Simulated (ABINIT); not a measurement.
# LiBr (Fm-3m): G0W0 with ABINIT, start to end, part 2 of 3

Aim: the G0W0 gap of LiBr (Fm-3m) on PBE, step by step.

ABINIT 10.8.3; PBE and many-body steps on it, plane waves. Known limits of the many-body steps: not at the basis limit; no spin-orbit coupling; coarse k mesh.

So far. Step 2 (Ground state): The gap is direct, at Γ.

## Step 3: Bands along the symmetry lines

Level of this step: DFT, PBE, plane waves, norm-conserving pseudopotentials (ABINIT).

Levels along a band path, at the cheap level, show where the edges lie and whether the meshes to come will hold them.

Input file run.abi:

```
acell 3*1.0 Angstrom
rprim 
  0.000000000000 2.750650000000 2.750650000000
  2.750650000000 0.000000000000 2.750650000000
  2.750650000000 2.750650000000 0.000000000000
ntypat 2
znucl 3 35
natom 2
typat 1 2
xred 
  0.000000000000 0.000000000000 0.000000000000
  0.500000000000 0.500000000000 0.500000000000
pp_dirpath "pseudos"
pseudos "Li.upf, Br.upf"
ecut 33
iscf -2
irdden 1
kptopt 0
nkpt 50
kpt 
  0.00000000 0.00000000 0.00000000
  0.06250000 0.00000000 0.06250000
  0.12500000 0.00000000 0.12500000
  0.18750000 0.00000000 0.18750000
  0.25000000 0.00000000 0.25000000
  0.31250000 0.00000000 0.31250000
  0.37500000 0.00000000 0.37500000
  0.43750000 0.00000000 0.43750000
  0.50000000 0.00000000 0.50000000
  0.51562500 0.03125000 0.51562500
  0.53125000 0.06250000 0.53125000
  0.54687500 0.09375000 0.54687500
  0.56250000 0.12500000 0.56250000
  0.57812500 0.15625000 0.57812500
  0.59375000 0.18750000 0.59375000
  0.60937500 0.21875000 0.60937500
  0.62500000 0.25000000 0.62500000
  0.37500000 0.37500000 0.75000000
  0.32812500 0.32812500 0.65625000
  0.28125000 0.28125000 0.56250000
  0.23437500 0.23437500 0.46875000
  0.18750000 0.18750000 0.37500000
  0.14062500 0.14062500 0.28125000
  0.09375000 0.09375000 0.18750000
  0.04687500 0.04687500 0.09375000
  0.00000000 0.00000000 0.00000000
  0.06250000 0.06250000 0.06250000
  0.12500000 0.12500000 0.12500000
  0.18750000 0.18750000 0.18750000
  0.25000000 0.25000000 0.25000000
  0.31250000 0.31250000 0.31250000
  0.37500000 0.37500000 0.37500000
  0.43750000 0.43750000 0.43750000
  0.50000000 0.50000000 0.50000000
  0.50000000 0.46875000 0.53125000
  0.50000000 0.43750000 0.56250000
  0.50000000 0.40625000 0.59375000
  0.50000000 0.37500000 0.62500000
  0.50000000 0.34375000 0.65625000
  0.50000000 0.31250000 0.68750000
  0.50000000 0.28125000 0.71875000
  0.50000000 0.25000000 0.75000000
  0.50000000 0.21875000 0.71875000
  0.50000000 0.18750000 0.68750000
  0.50000000 0.15625000 0.65625000
  0.50000000 0.12500000 0.62500000
  0.50000000 0.09375000 0.59375000
  0.50000000 0.06250000 0.56250000
  0.50000000 0.03125000 0.53125000
  0.50000000 0.00000000 0.50000000
istwfk *1
nband 12
nbdbuf 2
tolwfr 1e-08
nstep 40
prtwf 0
prtvol 0
indata_prefix "in"
outdata_prefix "out"
tmpdata_prefix "tmp"
```

Command:

```
OMP_NUM_THREADS=1 mpirun -n 8 abinit run.abi > log
```

Numbers of over 12 decimals in the logs are rounded to 6 here.

The log of the run:

```text
.Version 10.8.3 of ABINIT. v10.8.2 released Aug 2026.

 Symmetries : space group Fm -3 m (#225); Bravais cF (face-center cubic)
[... echo of the input left out ...]
== DATASET  1 ==================================================================
-   mpi_nproc: 8, omp_nthreads: 1 (-1 if OMP is not activated)

--- !DatasetInfo
iteration_state: {dtset: 1, }
dimensions: {natom: 2, nkpt: 50, mband: 12, nsppol: 1, nspinor: 1, nspden: 1, mpw: 2637, }
cutoff_energies: {ecut:  33.0, pawecutdg:  -1.0, }
electrons: {nelect:   1.00000000E+01, charge:   0.00000000E+00, occopt:   1.00000000E+00, tsmear:   1.00000000E-02, }

 Real(R)+Recip(G) space primitive vectors, cartesian coordinates (Bohr,Bohr^-1):
 R(1)=  0.0000000  5.1979752  5.1979752  G(1)= -0.0961913  0.0961913  0.0961913
 R(2)=  5.1979752  0.0000000  5.1979752  G(2)=  0.0961913 -0.0961913  0.0961913
 R(3)=  5.1979752  5.1979752  0.0000000  G(3)=  0.0961913  0.0961913 -0.0961913
 Unit cell volume ucvol=  2.8088762E+02 bohr^3
 Angles (23,13,12)=  6.00000000E+01  6.00000000E+01  6.00000000E+01 degrees

 getcut: wavevector=  0.0000  0.0000  0.0000  ngfft=  40  40  40
         ecut(hartree)=     33.000   => boxcut(ratio)=   2.10421

--- Pseudopotential description ------------------------------------------------
- Li Generated using ONCVPSP code by D. R. Hamann
-  3.00000   3.00000  171031                  znucl, zion, pspdat
12 -101130 1 -1 1944                          pspcod,pspxc,lmax,lloc,mmax
     nproj     2     2     0
  pspatm : epsatm=    2.74360059
         --- l  ekb(1:nproj) -->
             0   -4.951544   -1.544797
             1   -2.250661   -0.474685
 pspatm: atomic psp has been read  and splines computed

- Br Generated using ONCVPSP code by D. R. Hamann
- 35.00000   7.00000  171031                  znucl, zion, pspdat
12 -101130 2 -1 1098                          pspcod,pspxc,lmax,lloc,mmax
     nproj     2     2     2
  pspatm : epsatm=   11.64859065
         --- l  ekb(1:nproj) -->
             0    8.455549    0.878460
[...]
pspatm: atomic psp has been read  and splines computed

--------------------------------------------------------------------------------

================================================================================
 prteigrs : about to open file out_EIG
 Non-SCF case, kpt    1 (  0.00000  0.00000  0.00000), residuals and eigenvalues=
  2.47E-09  5.81E-09  1.33E-09  1.89E-09  5.30E-09  8.12E-09  2.68E-09  4.27E-09
  7.24E-09  7.81E-09  5.92E-08  1.03E-07
 -1.6073E+00 -4.7083E-01  2.2829E-02  2.2829E-02  2.2829E-02  2.0430E-01
  4.0939E-01  4.0939E-01  4.0939E-01  4.7298E-01  4.7298E-01  4.7298E-01
 Non-SCF case, kpt    2 (  0.06250  0.00000  0.06250), residuals and eigenvalues=
  7.03E-09  1.48E-09  3.19E-09  1.94E-09  3.64E-09  4.61E-09  6.64E-09  8.99E-10
  3.12E-09  3.66E-09  1.95E-09  3.57E-06
 -1.6072E+00 -4.7003E-01  1.7366E-02  2.0952E-02  2.0952E-02  2.1225E-01
[...]
Non-SCF case, kpt    3 (  0.12500  0.00000  0.12500), residuals and eigenvalues=
  4.49E-09  8.29E-09  9.25E-10  1.15E-09  1.68E-09  7.44E-09  2.08E-09  5.65E-09
  7.92E-09  9.27E-09  8.72E-09  9.05E-05
[...]
Non-SCF case, kpt   49 (  0.50000  0.03125  0.53125), residuals and eigenvalues=
[...]
Non-SCF case, kpt   50 (  0.50000  0.00000  0.50000), residuals and eigenvalues=
[...]
-1.6072E+00 -4.4658E-01 -8.2814E-02 -1.8860E-02 -1.8860E-02  2.5238E-01
  2.8458E-01  4.4981E-01  4.7990E-01  4.7990E-01  6.0339E-01  6.6821E-01

--- !ResultsGS
iteration_state: {dtset: 1, }
comment   : Summary of ground state results
lattice_vectors:
- [  0.0000000,   5.1979752,   5.1979752, ]
- [  5.1979752,   0.0000000,   5.1979752, ]
- [  5.1979752,   5.1979752,   0.0000000, ]
lattice_lengths: [   7.35105,    7.35105,    7.35105, ]
lattice_angles: [ 60.000,  60.000,  60.000, ] # degrees, (23, 13, 12)
lattice_volume:   2.8088762E+02
convergence: {deltae:  0.000E+00, res2:  0.000E+00, residm:  9.943E-09, diffor:  0.000E+00, }
etotal    :  -2.30510544E+01
entropy   :   0.00000000E+00
fermie    :   2.28292420E-02
cartesian_stress_tensor: null
pressure_GPa: null
xred      :
- [  0.0000E+00,   0.0000E+00,   0.0000E+00, Li]
- [  5.0000E-01,   5.0000E-01,   5.0000E-01, Br]
cartesian_forces: null
force_length_stats: {min: null, max: null, mean: null, }

 Integrated electronic density in atomic spheres:
 ------------------------------------------------
 Atom  Sphere_radius  Integrated_density
[...]
================================================================================

 ----iterations are completed or convergence reached----

 Mean square residual over all n,k,spin=   43.051E-10; max=  99.430E-10
 reduced coordinates (array xred) for    2 atoms
       0.000000000000      0.000000000000      0.000000000000
       0.500000000000      0.500000000000      0.500000000000

 cartesian coordinates (angstrom) at end:
[...]
length scales=  1.889726125908  1.889726125908  1.889726125908 bohr
              =  1.000000000000  1.000000000000  1.000000000000 angstroms
 prteigrs : about to open file out_EIG
 Eigenvalues (hartree) for nkpt=  50  k points:
 kpt#   1, nband= 12, wtk=  1.00000, kpt=  0.0000  0.0000  0.0000 (reduced coord)
[...]
kpt#   2, nband= 12, wtk=  1.00000, kpt=  0.0625  0.0000  0.0625 (reduced coord)
[...]
kpt#   3, nband= 12, wtk=  1.00000, kpt=  0.1250  0.0000  0.1250 (reduced coord)
[...]
kpt#  49, nband= 12, wtk=  1.00000, kpt=  0.5000  0.0313  0.5313 (reduced coord)
  -1.60719   -0.44659   -0.08235   -0.01972   -0.01886    0.25358    0.28634    0.44828
   0.47317    0.48074    0.60956    0.66665
 kpt#  50, nband= 12, wtk=  1.00000, kpt=  0.5000  0.0000  0.5000 (reduced coord)
  -1.60719   -0.44658   -0.08281   -0.01886   -0.01886    0.25238    0.28458    0.44981
   0.47990    0.47990    0.60339    0.66821

== END DATASET(S) ==============================================================
================================================================================

 -outvars: echo values of variables after computation  --------
            nband          12
             nkpt          50
          spgroup         225
 [... the other variables as echoed above ...]

 Calculation completed.
```

It took 4.1 s on 8 MPI ranks of AMD EPYC 7R43, shared host; peak memory 0.55 GiB.

This step gave:

| Property | Result |
| --- | --- |
| gap | 4.933 eV |
| k of the valence top | 0.0938, 0.0938, 0.1875 |
| k of the conduction bottom | 0, 0, 0 |
| least direct gap | 4.938 eV |

The gap is 4.933 eV, −0.005 eV from the run before at this level.

The electronic bands at the labelled points (eV, zero at the top of the highest filled band; v1 is the highest filled band, c1 the lowest empty one):

```csv
point,v4,v3,v2,v1,c1,c2,c3,c4
Γ,-13.44,0.00,0.00,0.00,4.93,10.51,10.51,10.51
halfway,-13.13,-1.59,-0.62,-0.62,7.16,8.25,8.36,11.05
X,-12.78,-2.88,-1.14,-1.14,6.24,7.12,11.61,12.43
halfway,-12.78,-2.78,-1.38,-1.07,6.42,7.54,11.30,11.59
U,-12.80,-2.49,-1.85,-0.86,6.64,8.73,10.30,10.57
jump to K,-12.80,-2.49,-1.85,-0.86,6.64,8.73,10.30,10.57
halfway,-13.12,-1.81,-0.90,-0.09,6.72,8.86,8.96,9.34
Γ,-13.44,0.00,0.00,0.00,4.93,10.51,10.51,10.51
halfway,-13.21,-1.68,-0.14,-0.14,5.97,9.20,9.20,9.74
L,-12.97,-2.88,-0.27,-0.27,5.62,8.11,8.11,11.75
halfway,-12.88,-2.60,-1.34,-0.61,7.06,7.88,9.22,10.67
W,-12.78,-2.14,-2.14,-1.14,8.01,8.57,9.45,9.45
halfway,-12.78,-2.68,-1.47,-1.14,6.76,7.83,10.60,10.98
X,-12.78,-2.88,-1.14,-1.14,6.24,7.12,11.61,12.43
```

The electronic bands as a text plot (rows in eV, shown from -8.0 to 10.6 only):

```
   10.2 |++++     +       ++       ++++++++  ++        ++  ++
    9.4 |  ++   ++         ++++++++++    ++++         +++++ +
    8.6 |    +++         ++ +++++            +++    ++   ++++
    7.9 |     ++++     ++                       ++++++++++++ ++
    7.1 |     +++++++++    ++++++                     +     ++ ++
    6.3 |    +    +++++++++      ++         +       ++        +++
    5.5 |  ++                      +++   +++ +++++++
    4.8 |++                           +++
    4.0 |
    3.2 |
    2.4 |
    1.7 |
    0.9 |
    0.1 |****                 *******************
   -0.7 |  ********     ******  *****    **      ********
   -1.4 |    ***   *******  **** **        **         ** ********
   -2.2 |       ***      ********            ***       ******
   -3.0 |          ******                       *******      ****
   -3.7 |
   -4.5 |
   -5.3 |
   -6.1 |
   -6.8 |
   -7.6 |
         Γ           X  U|K            Γ         L        W     X
```

## Step 4: Empty states on the mesh, 4×4×4 mesh, 149 bands

The sums over transitions need many empty states on a uniform mesh; this step solves for them.

Input file run.abi:

```
acell 3*1.0 Angstrom
rprim 
  0.000000000000 2.750650000000 2.750650000000
  2.750650000000 0.000000000000 2.750650000000
  2.750650000000 2.750650000000 0.000000000000
ntypat 2
znucl 3 35
natom 2
typat 1 2
xred 
  0.000000000000 0.000000000000 0.000000000000
  0.500000000000 0.500000000000 0.500000000000
pp_dirpath "pseudos"
pseudos "Li.upf, Br.upf"
ecut 33
ngkpt 4 4 4
nshiftk 1
shiftk 0 0 0
kptopt 1
chksymbreak 0
irdden 1
istwfk *1
nband 149
prtvol 0
optdriver 6
gwr_task "HDIAGO"
paral_kgb 0
occopt 1
indata_prefix "in"
outdata_prefix "out"
tmpdata_prefix "tmp"
```

The log of the run:

```text
[banner, memory and clock lines left out]
.Version 10.8.3 of ABINIT. v10.8.2 released Aug 2026.

 Symmetries : space group Fm -3 m (#225); Bravais cF (face-center cubic)
[... echo of the input left out ...]
== DATASET  1 ==================================================================
-   mpi_nproc: 8, omp_nthreads: 1 (-1 if OMP is not activated)

--- !DatasetInfo
iteration_state: {dtset: 1, }
dimensions: {natom: 2, nkpt: 8, mband: 149, nsppol: 1, nspinor: 1, nspden: 1, mpw: 2637, }
cutoff_energies: {ecut:  33.0, pawecutdg:  -1.0, }
electrons: {nelect:   1.00000000E+01, charge:   0.00000000E+00, occopt:   1.00000000E+00, tsmear:   1.00000000E-02, }

.Using double precision arithmetic; gwpc =  8

- Reading GS density from: in_DEN

--- Pseudopotential description ------------------------------------------------
- Li Generated using ONCVPSP code by D. R. Hamann
-  3.00000   3.00000  171031                  znucl, zion, pspdat
12 -101130 1 -1 1944                          pspcod,pspxc,lmax,lloc,mmax
     nproj     2     2     0
  pspatm : epsatm=    2.74360059
         --- l  ekb(1:nproj) -->
             0   -4.951544   -1.544797
             1   -2.250661   -0.474685
 pspatm: atomic psp has been read  and splines computed

- Br Generated using ONCVPSP code by D. R. Hamann
- 35.00000   7.00000  171031                  znucl, zion, pspdat
12 -101130 2 -1 1098                          pspcod,pspxc,lmax,lloc,mmax
     nproj     2     2     2
  pspatm : epsatm=   11.64859065
         --- l  ekb(1:nproj) -->
             0    8.455549    0.878460
             1    5.292495    0.880691
             2    2.589748    0.385882
 pspatm: atomic psp has been read  and splines computed

   1.43921912E+02                                ecore*ucvol(ha*bohr**3)

 Total charge density [el/Bohr^3]
)     Maximum=    2.7810E+00  at reduced coord.    0.0000    0.0000    0.0000
)     Minimum=    7.1989E-04  at reduced coord.    0.5000    0.5000    0.5000
   Integrated=    1.0000E+01

 === KS gaps after direct diagonalization ===
 Direct band gap semiconductor
 Fundamental gap:     4.938 (eV)
   VBM:     0.621 (eV) at k: [ 0.0000E+00,  0.0000E+00,  0.0000E+00]
   CBM:     5.559 (eV) at k: [ 0.0000E+00,  0.0000E+00,  0.0000E+00]
 Direct gap:         4.938 (eV) at k: [ 0.0000E+00,  0.0000E+00,  0.0000E+00]

== END DATASET(S) ==============================================================

 -outvars: echo values of variables after computation  --------
           etotal      0.0000000000E+00
            nband         149
             nkpt           8
          spgroup         225
 [... the other variables as echoed above ...]

 Calculation completed.
```

Elapsed: 10 s, on 8 MPI ranks; peak memory 3.3 GiB; 80 s of CPU time.

Numbers from this step:

| Quantity | Value |
| --- | --- |
| gap | 4.938 eV |
| k of the valence top | 0, 0, 0 |
| k of the conduction bottom | 0, 0, 0 |
| least direct gap | 4.938 eV |
| k points computed | 8 |
| lowest point of the top converged band, above the valence top | 119.2589 eV |

On this mesh the gap is 4.938 eV.

## Step 5: Screening, 4×4×4 mesh, 141 bands, screening to 190.5 eV

The RPA dielectric matrix is built and inverted for each q.

This step: RPA screening on PBE, plane waves, norm-conserving pseudopotentials.

run.abi: that of step 4 with these lines changed.

```diff
@@ -20,10 +20,11 @@
 chksymbreak 0
-irdden 1
 istwfk *1
-nband 149
-prtvol 0
-optdriver 6
-gwr_task "HDIAGO"
-paral_kgb 0
 occopt 1
+irdwfk 1
+optdriver 3
+nband 141
+ecuteps 7
+inclvkb 2
+awtr 1
+symchi 1
 indata_prefix "in"
```

The log of the run:

```text
.Version 10.8.3 of ABINIT. v10.8.2 released Aug 2026.

 Symmetries : space group Fm -3 m (#225); Bravais cF (face-center cubic)
[... echo of the input left out ...]
== DATASET  1 ==================================================================
-   mpi_nproc: 8, omp_nthreads: 1 (-1 if OMP is not activated)

--- !DatasetInfo
iteration_state: {dtset: 1, }
dimensions: {natom: 2, nkpt: 8, mband: 141, nsppol: 1, nspinor: 1, nspden: 1, mpw: 2637, }
cutoff_energies: {ecut:  33.0, pawecutdg:  -1.0, }
electrons: {nelect:   1.00000000E+01, charge:   0.00000000E+00, occopt:   1.00000000E+00, tsmear:   1.00000000E-02, }

 SCREENING: Calculation of the susceptibility and dielectric matrices

 Based on a program developped by R.W. Godby, V. Olevano, G. Onida, and L. Reining.
 Incorporated in ABINIT by V. Olevano, G.-M. Rignanese, and M. Torrent.
.Using double precision arithmetic ; gwpc =  8

[... cell and pseudopotentials left out ...]
--------------------------------------------------------------------------------

 ==== K-mesh for the wavefunctions ====
 Number of points in the irreducible wedge :     8
[... list of points left out ...]
 Together with 48 symmetry operations and time-reversal symmetry
 yields    64 points in the full Brillouin Zone.

 ==== Q-mesh for the screening function ====
 Number of points in the irreducible wedge :     8
[... list of points left out ...]
 Together with 48 symmetry operations and time-reversal symmetry
 yields    64 points in the full Brillouin Zone.

 setmesh: FFT mesh size selected  =    27x   27x   27
          total number of points  =        19683

 vcoul_init : cutoff-mode = AUXILIARY_FUNCTION
 q-points for optical limit:   1
     1)      0.000010    0.000020    0.000030

- screening: taking advantage of time-reversal symmetry
- Maximum band index for partially occupied states nbvw = 5
- Remaining bands to be divided among processors   nbcw = 136
- Number of bands treated by each node ~17

 Number of electrons calculated from density =   10.0000; Expected =   10.0000
 average of density, n =  0.035601
 r_s =    1.8857
 omega_plasma =   18.2008 [eV]

 calculating chi0 at frequencies [eV] :
  1    0.000000E+00    0.000000E+00
  2    0.000000E+00    1.820075E+01

--------------------------------------------------------------------------------
  q-point number  1        q = ( 0.000000, 0.000000, 0.000000) [r.l.u.]
--------------------------------------------------------------------------------
[... chi0 elements left out ...]
 For q-point:  0.000010 0.000020 0.000030
  dielectric constant =   3.3401
  dielectric constant without local fields =   3.9516

  Average fulfillment of the sum rule on Im[epsilon] for q-point    1 :     90.95  [%]
[... wings left out ...]
  q-point number  2        q = ( 0.250000, 0.000000, 0.000000) [r.l.u.]
--------------------------------------------------------------------------------
[... chi0 elements left out ...]
  Average fulfillment of the sum rule on Im[epsilon] for q-point    2 :     96.61  [%]

 [... 6 further q-points ...]
```

It took 7.9 s on 8 MPI ranks; peak memory 1.2 GiB.

Numbers from this step:

```yaml
eps_infinity_with_local_fields_on_this_mesh_along_the_program_s_q_direction: 3.340
the_same_without_local_fields: 3.952
plasma_frequency: 18.20 eV
plane_waves_in_the_screening_matrix: 259
```

Local fields lower ε∞ by 15 %. On a Γ-centred mesh this coarse the value itself is usually too large, while a short band sum pulls it down.

(Part 2 of 3 ends here.)

[Paths, hosts, dates, memory and timing lines, banners, echoed tables and standing remarks are left out of the program output.]

[Logs are printed without paths, hosts, clocks, repeated set-up lines and the standing remarks that a program may print on its own settings, such as how far it seeks lower states.]

[Runs of the session that timed out or met a known fault of the program may be left out.]

[Hosts, paths, dates, database ids (printed as entryN), source tags and the programs' standing remarks are cut or masked in the printed files.]

[G0W0 gaps are taken among the corrected bands and points alone; a level outside them can change the order at an edge.]

[Where the unnamed code stands beside ABINIT at settings called matched, ABINIT's density can come from a denser mesh and the files from another edition; pairs whose starting gaps differed by over 0.03 eV were left out, so agreement reads better than it is.]
